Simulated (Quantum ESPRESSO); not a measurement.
# CaFeAsF: which magnetic order is lowest

Does CaFeAsF prefer parallel or opposed moments?

Program: Quantum ESPRESSO 7.5. Level of theory: PBEsol; plane waves with GBRV 1.5 PBEsol potentials, no spin-orbit coupling. Results are calculated unless marked as measured.

### 1. Starting point

Symmetry: Pmmn, No. 59, orthorhombic system. Conventional cell: a = 3.933 Å, b = 3.981 Å, c = 9.019 Å, α = 90.00°, β = 90.00°, γ = 90.00°. Ca has 4 F at 2.36 to 2.37 Å and 4 As at 3.21 Å nearest. Nearest to Fe lie 4 As at 2.51 to 2.62 Å and 4 Fe at 2.80 Å. Nearest to As lie 4 Fe at 2.51 to 2.62 Å and 4 Ca at 3.21 Å. Nearest to F lie 4 Ca at 2.36 to 2.37 Å. Farther neighbours and most contacts between anions are not listed.

The cell comes from Materials Project 2023-11-01, a database of computed structures, and need not be the stable phase.

### 2. Run 1 (ferro ++)

The signs are those of the starting moments on the seeded atoms, the atoms that are given a moment.

pw.in

```
&CONTROL
  calculation = 'scf'
  prefix = 'pwscf'
  outdir = './tmp'
  pseudo_dir = './pseudo'
  disk_io = 'nowf'
/
&SYSTEM
  ibrav = 0
  nat = 8
  ntyp = 4
  ecutwfc = 40
  ecutrho = 280
  nbnd = 53
  occupations = 'smearing'
  smearing = 'fd'
  degauss = 0.00734986
  nspin = 2
  starting_magnetization(1) = 0
  starting_magnetization(2) = 0.175
  starting_magnetization(3) = 0
  starting_magnetization(4) = 0
/
&ELECTRONS
  conv_thr = 1.6d-08
  electron_maxstep = 150
  mixing_beta = 0.3
/
ATOMIC_SPECIES
Ca     40.0780 ca_pbesol_v1.uspp.F.UPF
Fe     55.8450 fe_pbesol_v1.5.uspp.F.UPF
As     74.9216 as_pbesol_v1.uspp.F.UPF
F      18.9984 f_pbesol_v1.4.uspp.F.UPF
CELL_PARAMETERS angstrom
   3.9333360000    0.0000000000    0.0000000000
   0.0000000000    3.9812760000    0.0000000000
   0.0000000000    0.0000000000    9.0189180000
ATOMIC_POSITIONS crystal
Ca      0.5000000000    0.0000000000    0.1440950000
Ca      0.0000000000    0.5000000000    0.8559050000
Fe      0.5000000000    0.5000000000    0.4918570000
Fe      0.0000000000    0.0000000000    0.5081430000
As      0.5000000000    0.0000000000    0.6809000000
As      0.0000000000    0.5000000000    0.3191000000
F       0.5000000000    0.5000000000    0.0005490000
F       0.0000000000    0.0000000000    0.9994510000
K_POINTS automatic
6 6 6 0 0 0
```

Run with:

```console
$ OMP_NUM_THREADS=1 mpirun -n 4 pw.x -nk 4 -in pw.in > pw.out
```

Output:

```text
Program PWSCF v.7.5 starts

     Message from routine setup:
     using ibrav=0 with symmetry is DISCOURAGED, use correct ibrav instead

     K-points division:     npool     =       4
     Subspace diagonalization in iterative solution of the eigenvalue problem:

     G-vector sticks info
     --------------------
     sticks:   dense  smooth     PW     G-vecs:    dense   smooth      PW
     Sum        1247     715    217                75433    32627    5405

     Using Slab Decomposition

     bravais-lattice index     =            0
     lattice parameter (alat)  =       7.4329  a.u.
     unit-cell volume          =     953.0910 (a.u.)^3
     number of atoms/cell      =            8
     number of atomic types    =            4
     number of electrons       =        76.00
     number of Kohn-Sham states=           53
     kinetic-energy cutoff     =      40.0000  Ry
     charge density cutoff     =     280.0000  Ry
     scf convergence threshold =      1.6E-08
     mixing beta               =       0.3000
     number of iterations used =            8  plain     mixing
     Exchange-correlation= SLA  PW   PSX  PSC
                           (   1   4  10   8   0   0   0)

     celldm(1)=   7.432928  celldm(2)=   0.000000  celldm(3)=   0.000000
     celldm(4)=   0.000000  celldm(5)=   0.000000  celldm(6)=   0.000000

     crystal axes: (cart. coord. in units of alat)
               a(1) = (   1.000000   0.000000   0.000000 )
               a(2) = (   0.000000   1.012188   0.000000 )
               a(3) = (   0.000000   0.000000   2.292944 )

     reciprocal axes: (cart. coord. in units 2 pi/alat)
               b(1) = (  1.000000  0.000000  0.000000 )
               b(2) = (  0.000000  0.987959  0.000000 )
               b(3) = (  0.000000  0.000000  0.436121 )

     PseudoPot. # 1 for Ca read from file:
     ca_pbesol_v1.uspp.F.UPF
     Pseudo is Ultrasoft + core correction, Zval = 10.0
     Generated by new atomic code, or converted to UPF format
     Using radial grid of  845 points,  6 beta functions with:
                l(1) =   0
                l(2) =   0
                l(3) =   1
                l(4) =   1
                l(5) =   2
                l(6) =   2
     Q(r) pseudized with  8 coefficients,  rinner =    1.500   1.500   1.500
                                                       1.500   1.500

     PseudoPot. # 2 for Fe read from file:
     fe_pbesol_v1.5.uspp.F.UPF
     Pseudo is Ultrasoft + core correction, Zval = 16.0
     Generated by new atomic code, or converted to UPF format
     Using radial grid of  861 points,  6 beta functions with:
                l(1) =   0
                l(2) =   0
                l(3) =   1
                l(4) =   1
                l(5) =   2
                l(6) =   2
     Q(r) pseudized with  8 coefficients,  rinner =    1.000   1.000   1.000
                                                       1.000   1.000

     PseudoPot. # 3 for As read from file:
     as_pbesol_v1.uspp.F.UPF
     Pseudo is Ultrasoft + core correction, Zval =  5.0
     Generated by new atomic code, or converted to UPF format
     Using radial grid of  875 points,  6 beta functions with:
                l(1) =   0
                l(2) =   0
                l(3) =   1
                l(4) =   1
                l(5) =   2
                l(6) =   2
     Q(r) pseudized with  8 coefficients,  rinner =    1.300   1.300   1.300
                                                       1.300   1.300

     PseudoPot. # 4 for F  read from file:
     f_pbesol_v1.4.uspp.F.UPF
     Pseudo is Ultrasoft, Zval =  7.0
     Generated by new atomic code, or converted to UPF format
     Using radial grid of  799 points,  4 beta functions with:
                l(1) =   0
                l(2) =   0
                l(3) =   1
                l(4) =   1
     Q(r) pseudized with  8 coefficients,  rinner =    0.950   0.950   0.950

     atomic species   valence    mass     pseudopotential
     Ca               10.00    40.07800     Ca( 1.00)
     Fe               16.00    55.84500     Fe( 1.00)
     As                5.00    74.92160     As( 1.00)
     F                 7.00    18.99840     F ( 1.00)

     Starting magnetic structure
     atomic species   magnetization
     Ca              0.000
     Fe              0.175
     As              0.000
     F               0.000

      8 Sym. Ops., with inversion, found ( 4 have fractional translation)

   Cartesian axes

     site n.     atom                  positions (alat units)
         1        Ca     tau(   1) = (   0.5000000   0.0000000   0.3304017  )
         2        Ca     tau(   2) = (   0.0000000   0.5060941   1.9625420  )
         3        Fe     tau(   3) = (   0.5000000   0.5060941   1.1278004  )
         4        Fe     tau(   4) = (   0.0000000   0.0000000   1.1651433  )
         5        As     tau(   5) = (   0.5000000   0.0000000   1.5612654  )
         6        As     tau(   6) = (   0.0000000   0.5060941   0.7316783  )
         7        F      tau(   7) = (   0.5000000   0.5060941   0.0012588  )
         8        F      tau(   8) = (   0.0000000   0.0000000   2.2916849  )

     number of k points=    64  Fermi-Dirac smearing, width (Ry)=  0.0073
                       cart. coord. in units 2pi/alat
        k(    1) = (   0.0000000   0.0000000   0.0000000), wk =   0.0046296
        k(    2) = (   0.0000000   0.0000000   0.0726868), wk =   0.0092593
        k(    3) = (   0.0000000   0.0000000   0.1453735), wk =   0.0092593
        k(    4) = (   0.0000000   0.0000000  -0.2180603), wk =   0.0046296
        k(    5) = (   0.0000000   0.1646598   0.0000000), wk =   0.0092593
        [... 59 further k-points ...]

     Dense  grid:    75433 G-vectors     FFT dimensions: (  40,  48,  96)

     Smooth grid:    32627 G-vectors     FFT dimensions: (  30,  32,  72)

     Check: negative core charge=   -0.000015
     Generating pointlists ...
     new r_m :   0.2475 (alat units)  1.8396 (a.u.) for type    1
     new r_m :   0.2631 (alat units)  1.9558 (a.u.) for type    2
     new r_m :   0.2631 (alat units)  1.9558 (a.u.) for type    3
     new r_m :   0.2475 (alat units)  1.8396 (a.u.) for type    4

     Initial potential from superposition of free atoms

     starting charge      73.9892, renormalised to      76.0000
     Starting wfcs are   62 randomized atomic wfcs

     Self-consistent Calculation

     iteration #  1     ecut=    40.00 Ry     beta= 0.30
     Davidson diagonalization with overlap
     ethr =  1.00E-02,  avg # of iterations =  5.2

     total energy              =    -784.84685978 Ry
     estimated scf accuracy    <      96.34138343 Ry

     total magnetization       =     0.42 Bohr mag/cell
     absolute magnetization    =     0.70 Bohr mag/cell

     iteration #  2     ecut=    40.00 Ry     beta= 0.30
     Davidson diagonalization with overlap
     ethr =  1.00E-02,  avg # of iterations =  7.4

     total energy              =    -815.76114036 Ry
     estimated scf accuracy    <     409.20458629 Ry

     total magnetization       =    -0.00 Bohr mag/cell
     absolute magnetization    =     0.12 Bohr mag/cell

     iteration #  3     ecut=    40.00 Ry     beta= 0.30
     Davidson diagonalization with overlap
     ethr =  1.00E-02,  avg # of iterations =  7.6

     total energy              =    -827.40836985 Ry
     estimated scf accuracy    <      33.30791490 Ry

     total magnetization       =     2.14 Bohr mag/cell
     absolute magnetization    =     2.35 Bohr mag/cell

     [... further iterations left out ...]

     iteration # 17     ecut=    40.00 Ry     beta= 0.30
     Davidson diagonalization with overlap
     ethr =  1.36E-08,  avg # of iterations =  1.4

     total energy              =    -827.75198199 Ry
     estimated scf accuracy    <       0.00000501 Ry

     total magnetization       =     5.79 Bohr mag/cell
     absolute magnetization    =     6.07 Bohr mag/cell

     iteration # 18     ecut=    40.00 Ry     beta= 0.30
     Davidson diagonalization with overlap
     ethr =  6.59E-09,  avg # of iterations =  2.1

     total energy              =    -827.75198284 Ry
     estimated scf accuracy    <       0.00000025 Ry

     total magnetization       =     5.79 Bohr mag/cell
     absolute magnetization    =     6.07 Bohr mag/cell

     iteration # 19     ecut=    40.00 Ry     beta= 0.30
     Davidson diagonalization with overlap
     ethr =  3.31E-10,  avg # of iterations =  4.1

     total energy              =    -827.75198292 Ry
     estimated scf accuracy    <       0.00000005 Ry

     total magnetization       =     5.79 Bohr mag/cell
     absolute magnetization    =     6.08 Bohr mag/cell

     iteration # 20     ecut=    40.00 Ry     beta= 0.30
     Davidson diagonalization with overlap
     ethr =  6.36E-11,  avg # of iterations =  2.9

     Magnetic moment per site  (integrated on atomic sphere of radius R)
     atom   1 (R=0.247)  charge=  7.5913  magn=  0.0061
     atom   2 (R=0.247)  charge=  7.5913  magn=  0.0061
     atom   3 (R=0.263)  charge= 14.2884  magn=  2.7761
     atom   4 (R=0.263)  charge= 14.2884  magn=  2.7761
     atom   5 (R=0.263)  charge=  2.8298  magn= -0.0098
     atom   6 (R=0.263)  charge=  2.8298  magn= -0.0098
     atom   7 (R=0.247)  charge=  7.0631  magn=  0.0044
     atom   8 (R=0.247)  charge=  7.0631  magn=  0.0044

     End of self-consistent calculation

     Number of k-points >= 100: set verbosity='high' to print the bands.

     the Fermi energy is     8.7822 ev

!    total energy              =    -827.75198296 Ry
     estimated scf accuracy    <          7.8E-09 Ry
     smearing contrib. (-TS)   =      -0.01222580 Ry
     internal energy E=F+TS    =    -827.73975717 Ry

     The total energy is F=E-TS. E is the sum of the following terms:
     one-electron contribution =    -523.24895420 Ry
     hartree contribution      =     289.97918066 Ry
     xc contribution           =    -162.38259826 Ry
     ewald contribution        =    -432.08738537 Ry

     total magnetization       =     5.79 Bohr mag/cell
     absolute magnetization    =     6.08 Bohr mag/cell

     convergence has been achieved in  20 iterations

=------------------------------------------------------------------------------=
   JOB DONE.
=------------------------------------------------------------------------------=
```

It took 3.2 min on 4 MPI ranks of Intel Xeon Platinum 8488C (Sapphire Rapids), shared host; peak memory 1.1 GiB.

Spin moment in the atom's sphere by atom:

| atom | spin moment in the atom's sphere (μB) |
| --- | --- |
| Ca1 | 0.01 |
| Ca2 | 0.01 |
| Fe3 | 2.78 |
| Fe4 | 2.78 |
| As5 | -0.01 |
| As6 | -0.01 |
| F7 | 0.00 |
| F8 | 0.00 |

Numbers from this step:

| Quantity | Value |
| --- | --- |
| smearing term TS | 0.1663 eV |
| magnetization | 5.794 μB |
| absolute magnetization | 6.076 μB |
| final state | ferromagnetic |

Spin density in the ac plane at fractional y = 0.000, with atoms of Ca and Fe and As and F within 0.2 Å of it.

Ten even steps from '_' (0.0 e/Å³) to '@' (5.8 e/Å³), each cell a mean:
```
____________________________
____________________________
____________________________
____________________________
____________________________
____________________________
____________________________
____________________________
____________________________
____________________________
==::____________________..::
@@**..__________________::##
==::____________________..--
____________________________
____________________________
____________________________
____________________________
____________________________
____________________________
____________________________
____________________________
____________________________
____________________________
____________________________
```
Columns run along a (3.9 Å), rows up along c (9.0 Å). Atoms in or near the plane, at fractional coordinates: Ca at (0.50, 0.14), Fe at (0.00, 0.51), As at (0.50, 0.68), F at (0.00, 0.00).

Valence density in the ac plane at fractional y = 0.000, with atoms of Ca and Fe and As and F within 0.2 Å of it. It is the smooth field of the valence electrons, not physical close to the nuclei.

Values in e/Å³, 24 rows by 14 columns, each cell a mean:
```
 9  5  2  0  0  0  0  0  0  0  0  1  2  7
 2  1  0  0  0  0  0  0  0  0  0  0  1  1
 0  0  0  0  0  0  0  0  0  0  0  0  0  0
 0  0  0  0  0  0  0  0  0  0  0  0  0  0
 0  0  0  0  0  0  0  0  0  0  0  0  0  0
 0  0  0  0  0  1  1  1  1  0  0  0  0  0
 0  0  0  0  1  0  0  0  0  1  0  0  0  0
 0  0  0  0  1  0  1  2  1  0  1  0  0  0
 0  0  0  0  1  0  0  0  0  1  0  0  0  0
 1  1  1  0  0  1  1  1  1  0  0  0  1  1
14  8  2  1  0  0  0  0  0  0  0  1  3 10
21 18  4  1  0  0  0  0  0  0  0  1  8 21
17 10  2  0  0  0  0  0  0  0  0  1  4 12
 2  1  0  0  0  0  0  0  0  0  0  0  1  1
 0  0  0  0  0  0  0  0  0  0  0  0  0  0
 0  0  0  0  0  0  0  0  0  0  0  0  0  0
 0  0  0  0  0  0  0  0  0  0  0  0  0  0
 0  0  0  0  0  0  0  0  0  0  0  0  0  0
 0  0  0  0  0  1  2  2  2  1  0  0  0  0
 0  0  0  0  1  3  5  4  4  2  1  0  0  0
 0  0  0  0  1  4  4  2  4  3  1  0  0  0
 1  0  0  0  1  2  4  4  3  1  0  0  0  0
 4  3  1  0  0  0  1  1  1  0  0  0  1  3
13  8  2  0  0  0  0  0  0  0  0  1  3  9
```
Columns run along a (3.9 Å), rows up along c (9.0 Å). Atoms in or near the plane, at fractional coordinates: Ca at (0.50, 0.14), Fe at (0.00, 0.51), As at (0.50, 0.68), F at (0.00, 0.00).

[end of part 1 of 2]

[Logs and program files are shortened in this print: banners, set-up blocks, solver, clock and traceback lines can be left out without a mark of their own.]

[Logs are printed without paths, hosts, clocks, repeated set-up lines and the standing remarks that a program may print on its own settings, such as how far it seeks lower states.]

[Hosts, paths, dates, database ids (printed as entryN), source tags and the programs' standing remarks are cut or masked in the printed files.]

[Where a cell is said to come from a database of computed structures, the database is the Materials Project.]
